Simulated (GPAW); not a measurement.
# Near-edge structure at the Se K edge of TaSe2 (R-3m), part 2 of 3

What does one-electron theory with a core hole give for the Se K edge of TaSe2 (R-3m)?

GPAW 26.7.0; X-ray absorption from dipole matrix elements to empty bands, plane-wave PAW LDA.

So far. Step 2 (The field without a hole): The mesh shows no gap, so the system is treated as a metal and the core electron is put at the Fermi level (neutral cell). Step 3 (Spectrum without a core hole, Se atom 2): Main maxima below 30 eV (height): 1.4 eV (0.97), 4.4 eV (1.11), 11.2 eV (1.39), 16.0 eV (0.88), 21.6 eV (0.86) and 27.6 eV (0.87).

The database entry behind the starting cell has ideal inner coordinates that were not refined, so it need not match the best structure at ambient conditions.

## 5. Spectrum with XCH, Se atom 2

The holes are 6.0 Å apart. In GPAW the data set carries the hole's charge, so charge=0 means a charged cell and charge=-1 a neutral one. The excited electron is kept in the cell, where it fills the lowest empty states and screens the hole. After the field has converged, empty bands are computed with the density fixed and the dipole matrix elements are summed.

xas.py reads:

```python
import numpy as np
from ase import Atoms
from ase.parallel import parprint, paropen
from gpaw import GPAW, PW, FermiDirac, Mixer, MixerDif, setup_paths
from gpaw.test import gen
setup_paths.insert(0, '.')
gen('Se', name='fch1s', xcname='LDA', corehole=(1, 0, 1), write_xml=True)
from gpaw.mpi import world
world.barrier()

atoms = Atoms('Ta3Se6',
    cell=[[0, 5.95305863, 0],
     [5.1555, 2.97652931, 0],
     [-1.7185, -0.99217644, -6.40333333]],
    scaled_positions=[[0, 0, 0],
     [0.33333333, 0.33333333, 0],
     [0.66666667, 0.66666667, 0],
     [0, 0.25, 0.75],
     [0.33333333, 0.58333333, 0.75],
     [0.66666667, 0.91666667, 0.75],
     [0, 0.75, 0.25],
     [0.33333333, 0.08333333, 0.25],
     [0.66666667, 0.41666667, 0.25]],
    pbc=True)
atoms.calc = calc = GPAW(legacy_gpaw=True, mode=PW(430, force_complex_dtype=True), xc='LDA', setups={3: 'fch1s'},
    kpts={'size': (4, 4, 3), 'gamma': True}, occupations=FermiDirac(0.1),
    charge=-1, mixer=Mixer(0.1, 5, 50), maxiter=150,
    convergence={'density': 0.0001, 'eigenstates': 1e-6}, txt='scf.txt')
energy = atoms.get_potential_energy() + calc.get_reference_energy()
ef = calc.get_fermi_level()
out = dict(energy=energy, fermi=ef, forces=atoms.get_forces().tolist())
parprint(f'all-electron energy {energy:.4f} eV, Fermi level {ef:.4f} eV')
ev = np.array([[calc.get_eigenvalues(k, s) for k in range(len(calc.get_ibz_k_points()))] for s in range(calc.get_number_of_spins())])
out['homo'], out['lumo'], out['counts'] = ev[ev < ef].max(), ev[ev > ef].min(), sorted(set((ev < ef).sum((0, 2)).tolist()))
out['filled'] = (ev[:, 0] < ef).sum(1).tolist()

from ase.units import Ha
from gpaw.xas import dipole_matrix_elements
nb = int(calc.get_number_of_electrons() / 2) + 135
top, nb = nb, nb + 8 + nb // 12
nscf = calc.fixed_density(kpts={'size': (4, 4, 4), 'gamma': True}, nbands=nb,
    convergence={'bands': top, 'eigenstates': 5e-3}, maxiter=60, txt='nscf.txt')
cell = atoms.cell.array
ops = [cell.T @ U.T @ np.linalg.inv(cell.T) for U in nscf.wfs.kd.symmetry.op_scc]
E = np.arange(-6, 34, 0.1)
fwhm = np.interp(E, [4, 25], [2.33, 3.5])
Y, X, zero, highest = 0, 0, 1e9, 1e9
for spin in range(nscf.get_number_of_spins()):
    wfs = nscf.wfs
    mine = wfs.bd.get_slice()  # this rank's bands
    A = dipole_matrix_elements(wfs.setups[3])
    eps = np.zeros((wfs.kd.nibzkpts, nb))
    d = np.zeros((3, A.shape[1], wfs.kd.nibzkpts, nb), complex)
    for kpt in wfs.kpt_u:
        if kpt.s == spin and 3 in kpt.P_ani:
            eps[kpt.k, mine] = kpt.eps_n * Ha
            d[:, :, kpt.k, mine] = (kpt.weight * wfs.nspins / 2) ** 0.5 * np.inner(A, kpt.P_ani[3])
    world.sum(eps)
    world.sum(d)
    T = np.einsum('amkn,bmkn->abkn', d, d.conj()).real
    T = sum(np.einsum('ai,ijkn,bj->abkn', R, T, R) for R in ops) / len(ops)
    empty = eps > ef
    zero, highest = min(zero, eps[empty].min()), min(highest, eps[:, top - 1].min())
    lines = [(eps, T, empty)] if spin == 0 else lines + [(eps, T, empty)]
for eps, T, empty in lines:
    f = np.einsum('aakn->akn', T).reshape(3, -1)
    x = eps.ravel() - zero
    w = np.interp(x, E, fwhm) / 2.35482
    g = np.exp(-0.5 * ((E[:, None] - x) / w) ** 2) / (w * (2 * np.pi) ** 0.5)
    Y = Y + (f * empty.ravel()) @ g.T
    X = X + (f * ~empty.ravel()) @ g.T
out.update(E=E.round(2).tolist(), xas=Y.tolist(), xes=X.tolist(), zero=zero, valid=highest - zero, nk=len(eps), nb=nb)
for i in range(0, len(E), 10):
    parprint(f'{E[i]:7.2f}', *(f'{v:10.3e}' for v in Y[:, i]))
import json
with paropen('out.json', 'w') as f:
    json.dump(out, f)
```

The run is started by

```console
OMP_NUM_THREADS=1 mpirun -n 4 gpaw python xas.py
```

Numbers of over 12 decimals in the logs are rounded to 6 here.

The log of the run:

```text
Input parameters:
  charge: -1
  convergence: {density: 0.0001,
                eigenstates: 1e-06}
  kpts: {gamma: True,
         size: (4, 4, 3)}
  maxiter: 150
  mixer: {backend: pulay,
          beta: 0.1,
          method: separate,
          nmaxold: 5,
          weight: 50}
  mode: {ecut: 430.0,
         force_complex_dtype: True,
         name: pw}
  occupations: {fixmagmom: False,
                name: fermi-dirac,
                width: 0.1}
  setups: {3: fch1s}

Initialize ...

[... PAW data sets ...]

Reference energy: -1655188.818037  # eV

Spin-paired calculation

[... convergence settings ...]
Symmetries present (total): 1
  [... symmetry matrices ...]

48 k-points: 4 x 4 x 3 Monkhorst-Pack grid + [1/8,1/8,0.000000]
26 k-points in the irreducible part of the Brillouin zone
       k-points in crystal coordinates                weights
   0:     0.00000000    0.00000000    0.00000000          1/48
   1:     0.00000000    0.00000000    0.33333333          2/48
   2:     0.00000000    0.25000000   -0.33333333          2/48
   3:     0.00000000    0.25000000    0.00000000          2/48
   4:     0.00000000    0.25000000    0.33333333          2/48
   5:     0.00000000    0.50000000    0.00000000          1/48
   6:     0.00000000    0.50000000    0.33333333          2/48
   7:     0.25000000   -0.25000000   -0.33333333          2/48
   8:     0.25000000   -0.25000000    0.00000000          2/48
   9:     0.25000000   -0.25000000    0.33333333          2/48
          ...
  25:     0.50000000    0.50000000    0.33333333          2/48

Wave functions: Plane wave expansion
  Cutoff energy: 430.000 eV
  Number of coefficients (min, max): 3947, 4008
  Pulay-stress correction: 0.000000 eV/Ang^3 (de/decut=0.000000)
  Using FFTW library
  Wavefunction extrapolation:
    Improved wavefunction reuse through dual PAW basis

Occupation numbers: Fermi-Dirac:
  width: 0.1000  # eV

Eigensolver
   Davidson(niter=2)

Densities:
  Coarse grid: 30*30*35 grid
  Fine grid: 60*60*70 grid
  Total Charge: 0.000000

Density mixing:
  Method: separate
  Backend: pulay
  Linear mixing parameter: 0.1
  old densities: 5
  Width of damping distribution: 1.1
  Damping of long wavelength oscillations: 50

[... Hamiltonian set-up ...]
Number of atoms: 9
Number of atomic orbitals: 63
Number of bands in calculation: 50
Number of valence electrons: 76
Bands to converge: occupied

... initialized

Initializing position-dependent things.

Density initialized from atomic densities
Creating initial wave functions:
  50 bands from LCAO basis set

                   Ta
             Ta
              Se
       Ta
        Se       Se

                   Se

             Se
       Se

Atomic positions and initial magnetic moments

Positions:
   0 Ta     0.000000    0.000000    0.000000    ( 0.0000,  0.0000,  0.0000)
   1 Ta     1.718500    2.976529    0.000000    ( 0.0000,  0.0000,  0.0000)
   2 Ta     3.437000    5.953059    0.000000    ( 0.0000,  0.0000,  0.0000)
   3 Se     0.000000   -0.000000   -4.802500    ( 0.0000,  0.0000,  0.0000)
   4 Se     1.718500    2.976529   -4.802500    ( 0.0000,  0.0000,  0.0000)
   5 Se     3.437000    5.953059   -4.802500    ( 0.0000,  0.0000,  0.0000)
   6 Se     3.437000    1.984353   -1.600833    ( 0.0000,  0.0000,  0.0000)
   7 Se    -0.000000    1.984353   -1.600833    ( 0.0000,  0.0000,  0.0000)
   8 Se     1.718500    4.960882   -1.600833    ( 0.0000,  0.0000,  0.0000)

Unit cell:
           periodic     x           y           z      points  spacing
  1. axis:    yes    0.000000    5.953059    0.000000    30     0.1719
  2. axis:    yes    5.155500    2.976529    0.000000    30     0.1660
  3. axis:    yes   -1.718500   -0.992176   -6.403333    35     0.1830

  Lengths:   5.953059   5.953059   6.703755
  Angles:  107.217881  98.511220  60.000000

Effective grid spacing dv^(1/3) = 0.1841

iter:   1   -77.510051
iter:   2   -76.629308   -1.09  -1.22
iter:   3   -75.388968   -1.04  -1.27
iter:   4   -75.346930   -2.40  -1.48
iter:   5   -75.277209   -1.89  -1.55
iter:   6   -75.281171   -2.56  -2.01
iter:   7   -75.255012c  -2.59  -2.28
iter:   8   -75.255740c  -3.04  -2.50
iter:   9   -75.248409c  -3.49  -2.61
iter:  10   -75.248216c  -4.06  -2.92
iter:  11   -75.248049c  -5.00  -3.02
iter:  12   -75.247962c  -5.30  -3.10
iter:  13   -75.247943c  -5.91  -3.43
iter:  14   -75.247947c  -6.60c -3.84
iter:  15   -75.247950c  -6.81c -4.00
iter:  16   -75.247943c  -7.13c -4.22c

Converged after 16 iterations.

Dipole moment: (-0.220628, -0.127379, -0.259650) |e|*Ang

Energy contributions relative to reference atoms: (reference = -1655188.818037)

Kinetic:       +110.655936
Potential:     -110.129420
External:        +0.000000
XC:             -74.536635
Entropy (-ST):   -0.148097
Local:           -1.163776
SIC:             +0.000000
--------------------------
Free energy:    -75.321992
Extrapolated:   -75.247943

Showing only first 2 kpts
 Kpt  Band  Eigenvalues  Occupancy
  0    36      7.56654    1.90766
  0    37      7.85514    1.07098
  0    38      7.85533    1.07002
  0    39      8.94405    0.00004

  1    36      7.86704    1.01158
  1    37      7.86747    1.00945
  1    38      8.27861    0.03285
[...]
Fermi level: 7.86936

No gap
No difference between direct/indirect transitions

Forces in eV/Ang:
  0 Ta   -0.65496   -0.37814   -0.39187
  1 Ta    0.00068    0.74978   -0.39431
  2 Ta    0.64966   -0.37430   -0.39432
  3 Se    0.00242    0.00139    1.50761
  4 Se   -0.00232    0.00824    0.66388
  5 Se    0.00597   -0.00613    0.66388
  6 Se    0.08479    0.04895   -0.55079
  7 Se   -0.10495    0.08222   -0.55597
  8 Se    0.01873   -0.13200   -0.55597
Scalar-relativistic atomic LDA calculation for Se (Selenium, Z=34)
Core hole in 1s state (1s occupation: 1.0)
600 radial gridpoints.
|------------------------------------------------|
|------------------------------------------------|
[... the atom generator's iteration count ...]

Energy contributions:
-------------------------
Kinetic:    +1992.176532
XC:           -74.936171
Potential:  -3877.301897
-------------------------
Total:      -1960.061536

state      eigenvalue         ekin         rmax
-----------------------------------------------
1s^1.0 :  -473.814066   594.491378        0.029
2s^2.0 :   -62.777713   119.273514        0.162
2p^6.0 :   -56.419235   117.661311        0.128
3s^2.0 :    -8.945456    28.579454        0.490
3p^6.0 :    -6.765340    26.386029        0.482
3d^10.0:    -2.900021    21.587394        0.429
4s^2.0 :    -1.105925     4.504829        1.414
4p^4.0 :    -0.649487     3.202895        1.619
-----------------------------------------------
(units: Bohr and Hartree)

Generating PAW setup
Kinetic energy of the core from tauc = 1992.701230
Cutoffs:
rc(s)=1.600
rc(p)=1.900
rc(d)=1.600
rc(vbar)=1.440
rc(comp)=1.600
rc(nct)=1.900

Kinetic energy of the core states: 1970.355293
Charge: 1.0
Core electrons: 27.0
Valence electrons: 6.0
Pseudo-core charge: 0.688517
Shape function alpha=3.906
Pseudo-electron charge 7.123653
state    eigenvalue         norm
--------------------------------
4s(2) :    -1.105925     1.147115
*s    :    -0.105925
4p(4) :    -0.649487     1.035227
*p    :     0.350513
*d    :     0.000000
--------------------------------

Diagonalizing with gridspacing h=0.050

state   all-electron     PAW
-------------------------------
4s:      -1.105925    -1.106630
4p:      -0.649487    -0.650084
*d:                   -0.134651
*f:                   -0.017877
-------------------------------
all-electron energy -1655264.0660 eV, Fermi level 7.8694 eV
[...]
31.00  8.656e-08  8.637e-08  1.038e-07
  32.00  8.946e-08  8.976e-08  1.051e-07
  33.00  9.120e-08  9.191e-08  1.017e-07
```

The job ended after 79 s (4 MPI ranks of AMD EPYC 9R14 (Zen 4), shared host; peak memory 0.48 GiB).

The Se K spectrum, Se atom 2, excited-electron core hole (neutral cell) (energy from the lowest empty level; intensity scaled to a mean of 1 over the first 20 eV; polarised curves are means over the symmetry-equivalent atoms):

```csv
E (eV),isotropic,ε ⊥ c,ε ∥ c
-2.0,0.02,0.02,0.01
-1.5,0.06,0.06,0.05
-1.0,0.14,0.16,0.11
-0.5,0.29,0.33,0.22
0.0,0.49,0.55,0.38
0.5,0.69,0.76,0.54
1.0,0.82,0.91,0.66
1.5,0.88,0.97,0.72
2.0,0.92,1.01,0.73
2.5,0.98,1.09,0.75
3.0,1.08,1.20,0.82
3.5,1.16,1.26,0.96
4.0,1.17,1.19,1.12
4.5,1.11,1.02,1.28
5.0,1.04,0.86,1.39
5.5,1.00,0.77,1.44
6.0,0.98,0.76,1.43
6.5,0.98,0.79,1.37
7.0,1.00,0.84,1.33
7.5,1.06,0.93,1.33
8.0,1.15,1.04,1.37
8.5,1.25,1.17,1.40
9.0,1.33,1.29,1.40
9.5,1.38,1.40,1.36
10.0,1.41,1.47,1.30
10.5,1.41,1.50,1.23
11.0,1.37,1.47,1.17
11.5,1.28,1.37,1.10
12.0,1.16,1.24,1.00
12.5,1.03,1.10,0.89
13.0,0.92,0.99,0.79
13.5,0.85,0.93,0.71
14.0,0.82,0.90,0.67
14.5,0.81,0.88,0.67
15.0,0.82,0.88,0.70
15.5,0.83,0.87,0.74
16.0,0.83,0.86,0.77
16.5,0.82,0.85,0.78
17.0,0.81,0.83,0.77
17.5,0.80,0.81,0.77
18.0,0.79,0.79,0.78
18.5,0.79,0.79,0.81
19.0,0.81,0.79,0.84
19.5,0.83,0.80,0.87
20.0,0.85,0.82,0.90
20.5,0.87,0.83,0.93
21.0,0.88,0.85,0.95
21.5,0.89,0.86,0.95
22.0,0.89,0.86,0.94
22.5,0.88,0.87,0.91
23.0,0.87,0.87,0.87
23.5,0.86,0.87,0.83
24.0,0.85,0.87,0.80
24.5,0.84,0.87,0.79
25.0,0.85,0.88,0.80
25.5,0.87,0.89,0.83
26.0,0.90,0.91,0.87
26.5,0.92,0.92,0.92
27.0,0.94,0.93,0.96
27.5,0.95,0.93,0.99
28.0,0.96,0.93,1.02
28.5,0.97,0.93,1.04
29.0,0.97,0.93,1.06
29.5,0.99,0.94,1.08
30.0,1.00,0.95,1.11
30.5,1.02,0.96,1.14
31.0,1.04,0.97,1.17
31.5,1.06,0.99,1.18
32.0,1.07,1.01,1.18
```

Main maxima below 30 eV (height): 3.8 eV (1.17), 10.2 eV (1.42) and 21.8 eV (0.89). 

## 6. Reference energy of the cell

The cell and mesh change for the next run, so it gets a reference energy of its own.

scf.py reads:

```python
import numpy as np
from ase import Atoms
from ase.parallel import parprint, paropen
from gpaw import GPAW, PW, FermiDirac, Mixer, MixerDif, setup_paths
from gpaw.test import gen
setup_paths.insert(0, '.')
gen('Se', name='nch1s', xcname='LDA', corehole=(1, 0, 0), write_xml=True)
from gpaw.mpi import world
world.barrier()

atoms = Atoms('TaSe2',
    cell=[[1.7185, 2.97652931, 0],
     [-1.7185, 2.97652931, 0],
     [0, -1.98435288, 6.40333333]],
    scaled_positions=[[0, 0, 0],
     [0.75, 0.75, 0.25],
     [0.25, 0.25, 0.75]],
    pbc=True)
atoms.calc = calc = GPAW(legacy_gpaw=True, mode=PW(430, force_complex_dtype=True), xc='LDA', setups={1: 'nch1s'},
    kpts={'size': (7, 7, 7), 'gamma': True}, occupations=FermiDirac(0.1),
    charge=0, mixer=Mixer(0.1, 5, 50), maxiter=150,
    convergence={'density': 0.0001, 'eigenstates': 1e-6}, txt='scf.txt')
energy = atoms.get_potential_energy() + calc.get_reference_energy()
ef = calc.get_fermi_level()
out = dict(energy=energy, fermi=ef, forces=atoms.get_forces().tolist())
parprint(f'all-electron energy {energy:.4f} eV, Fermi level {ef:.4f} eV')
ev = np.array([[calc.get_eigenvalues(k, s) for k in range(len(calc.get_ibz_k_points()))] for s in range(calc.get_number_of_spins())])
out['homo'], out['lumo'], out['counts'] = ev[ev < ef].max(), ev[ev > ef].min(), sorted(set((ev < ef).sum((0, 2)).tolist()))
out['filled'] = (ev[:, 0] < ef).sum(1).tolist()
import json
with paropen('out.json', 'w') as f:
    json.dump(out, f)
```

The run is started by

```console
OMP_NUM_THREADS=1 mpirun -n 4 gpaw python scf.py
```

The log of the run:

```text
Input parameters:
  convergence: {density: 0.0001,
                eigenstates: 1e-06}
  kpts: {gamma: True,
         size: (7, 7, 7)}
  maxiter: 150
  mixer: {backend: pulay,
          beta: 0.1,
          method: separate,
          nmaxold: 5,
          weight: 50}
  mode: {ecut: 430.0,
         force_complex_dtype: True,
         name: pw}
  occupations: {fixmagmom: False,
                name: fermi-dirac,
[...]
4s(2) :    -0.642093     1.095786
*s    :     0.357907
4p(4) :    -0.244602     1.027373
*p    :     0.755398
*d    :     0.000000
--------------------------------

Diagonalizing with gridspacing h=0.050

state   all-electron     PAW
-------------------------------
4s:      -0.642093    -0.642657
4p:      -0.244602    -0.244988
*d:                    0.040490
*f:                    0.073581
-------------------------------
all-electron energy -555978.2764 eV, Fermi level 7.6662 eV
[key lines of the parts left out:]
Converged after 14 iterations.
Dipole moment: (0.000000, 0.000000, 0.000000) |e|*Ang
Free energy:    -21.647853
Fermi level: 7.66617
```

It took 11 s on 4 MPI ranks; peak memory 0.2 GiB; 41 s of CPU time.

## 7. Spectrum with XCH, Se atom 2

A smaller cell brings the holes closer; here they are 3.4 Å apart.

Changed against the first core-hole run: supercell atoms from 9 to 3; the field's mesh follows (4×4×3 to 7×7×7).

Edit xas.py of step 5 so:

```diff
@@ -10,18 +10,12 @@
 
-atoms = Atoms('Ta3Se6',
-    cell=[[0, 5.95305863, 0],
-     [5.1555, 2.97652931, 0],
-     [-1.7185, -0.99217644, -6.40333333]],
+atoms = Atoms('TaSe2',
+    cell=[[1.7185, 2.97652931, 0],
+     [-1.7185, 2.97652931, 0],
+     [0, -1.98435288, 6.40333333]],
     scaled_positions=[[0, 0, 0],
-     [0.33333333, 0.33333333, 0],
-     [0.66666667, 0.66666667, 0],
-     [0, 0.25, 0.75],
-     [0.33333333, 0.58333333, 0.75],
-     [0.66666667, 0.91666667, 0.75],
-     [0, 0.75, 0.25],
-     [0.33333333, 0.08333333, 0.25],
-     [0.66666667, 0.41666667, 0.25]],
+     [0.75, 0.75, 0.25],
+     [0.25, 0.25, 0.75]],
     pbc=True)
-atoms.calc = calc = GPAW(legacy_gpaw=True, mode=PW(430, force_complex_dtype=True), xc='LDA', setups={3: 'fch1s'},
-    kpts={'size': (4, 4, 3), 'gamma': True}, occupations=FermiDirac(0.1),
+atoms.calc = calc = GPAW(legacy_gpaw=True, mode=PW(430, force_complex_dtype=True), xc='LDA', setups={1: 'fch1s'},
+    kpts={'size': (7, 7, 7), 'gamma': True}, occupations=FermiDirac(0.1),
     charge=-1, mixer=Mixer(0.1, 5, 50), maxiter=150,
@@ -38,5 +32,5 @@
 from gpaw.xas import dipole_matrix_elements
-nb = int(calc.get_number_of_electrons() / 2) + 135
+nb = int(calc.get_number_of_electrons() / 2) + 47
 top, nb = nb, nb + 8 + nb // 12
-nscf = calc.fixed_density(kpts={'size': (4, 4, 4), 'gamma': True}, nbands=nb,
+nscf = calc.fixed_density(kpts={'size': (7, 7, 7), 'gamma': True}, nbands=nb,
     convergence={'bands': top, 'eigenstates': 5e-3}, maxiter=60, txt='nscf.txt')
@@ -50,3 +44,3 @@
     mine = wfs.bd.get_slice()  # this rank's bands
-    A = dipole_matrix_elements(wfs.setups[3])
+    A = dipole_matrix_elements(wfs.setups[1])
     eps = np.zeros((wfs.kd.nibzkpts, nb))
@@ -54,5 +48,5 @@
     for kpt in wfs.kpt_u:
-        if kpt.s == spin and 3 in kpt.P_ani:
+        if kpt.s == spin and 1 in kpt.P_ani:
             eps[kpt.k, mine] = kpt.eps_n * Ha
-            d[:, :, kpt.k, mine] = (kpt.weight * wfs.nspins / 2) ** 0.5 * np.inner(A, kpt.P_ani[3])
+            d[:, :, kpt.k, mine] = (kpt.weight * wfs.nspins / 2) ** 0.5 * np.inner(A, kpt.P_ani[1])
     world.sum(eps)
```

The run is started by

```console
OMP_NUM_THREADS=1 mpirun -n 4 gpaw python xas.py
```

The log of the run:

```text
Input parameters:
  charge: -1
  convergence: {density: 0.0001,
                eigenstates: 1e-06}
  kpts: {gamma: True,
         size: (7, 7, 7)}
  maxiter: 150
  mixer: {backend: pulay,
          beta: 0.1,
          method: separate,
          nmaxold: 5,
          weight: 50}
  mode: {ecut: 430.0,
         force_complex_dtype: True,
         name: pw}
  occupations: {fixmagmom: False,
[...]
*p    :     0.350513
*d    :     0.000000
--------------------------------

Diagonalizing with gridspacing h=0.050

state   all-electron     PAW
-------------------------------
4s:      -1.105925    -1.106630
4p:      -0.649487    -0.650084
*d:                   -0.134651
*f:                   -0.017877
-------------------------------
all-electron energy -543307.3291 eV, Fermi level 8.4093 eV
[...]
32.00  9.727e-08  9.726e-08  1.018e-07
  33.00  9.175e-08  9.175e-08  9.951e-08
[key lines of the parts left out:]
Converged after 17 iterations.
Dipole moment: (0.000000, 0.360157, -0.253992) |e|*Ang
Free energy:    -31.863787
Fermi level: 8.40925
```

Elapsed: 25 s, on 4 MPI ranks; peak memory 0.3 GiB.

These settings depart from the first run's and aren't meant as converged.

The scaled spectrum changes by 10 % r.m.s. The highest intensity below 24 eV goes from 10.2 eV (1.42) to 9.2 eV (1.53).

```csv
E (eV),first run,this run
-2.0,0.02,0.03
-0.5,0.29,0.36
1.0,0.82,0.77
2.5,0.98,0.88
4.0,1.17,1.17
5.5,1.00,1.11
7.0,1.00,1.17
8.5,1.25,1.48
10.0,1.41,1.48
11.5,1.28,1.09
13.0,0.92,0.79
14.5,0.81,0.76
16.0,0.83,0.75
17.5,0.80,0.78
19.0,0.81,0.83
20.5,0.87,0.89
22.0,0.89,0.90
23.5,0.86,0.89
25.0,0.85,0.90
26.5,0.92,0.89
28.0,0.96,0.91
29.5,0.99,1.01
31.0,1.04,1.11
```

[end of part 2 of 3]

[Banner, clock and machine lines of the logs are left out without a mark of their own.]

[Logs are printed without paths, hosts, clocks, repeated set-up lines and the standing remarks that a program may print on its own settings, such as how far it seeks lower states.]

[Hosts, paths, dates, database ids (printed as entryN), source tags and the programs' standing remarks are cut or masked in the printed files.]

[Lists of maxima count a maximum above −3 eV only where it reaches 4 % of the highest in the window and stands out from its surroundings by 2 % of it (1.5 % where it reaches 55 %); shoulders and weaker maxima are passed over, and of the rest the first, up to two pre-edge ones and the few strongest are named.]
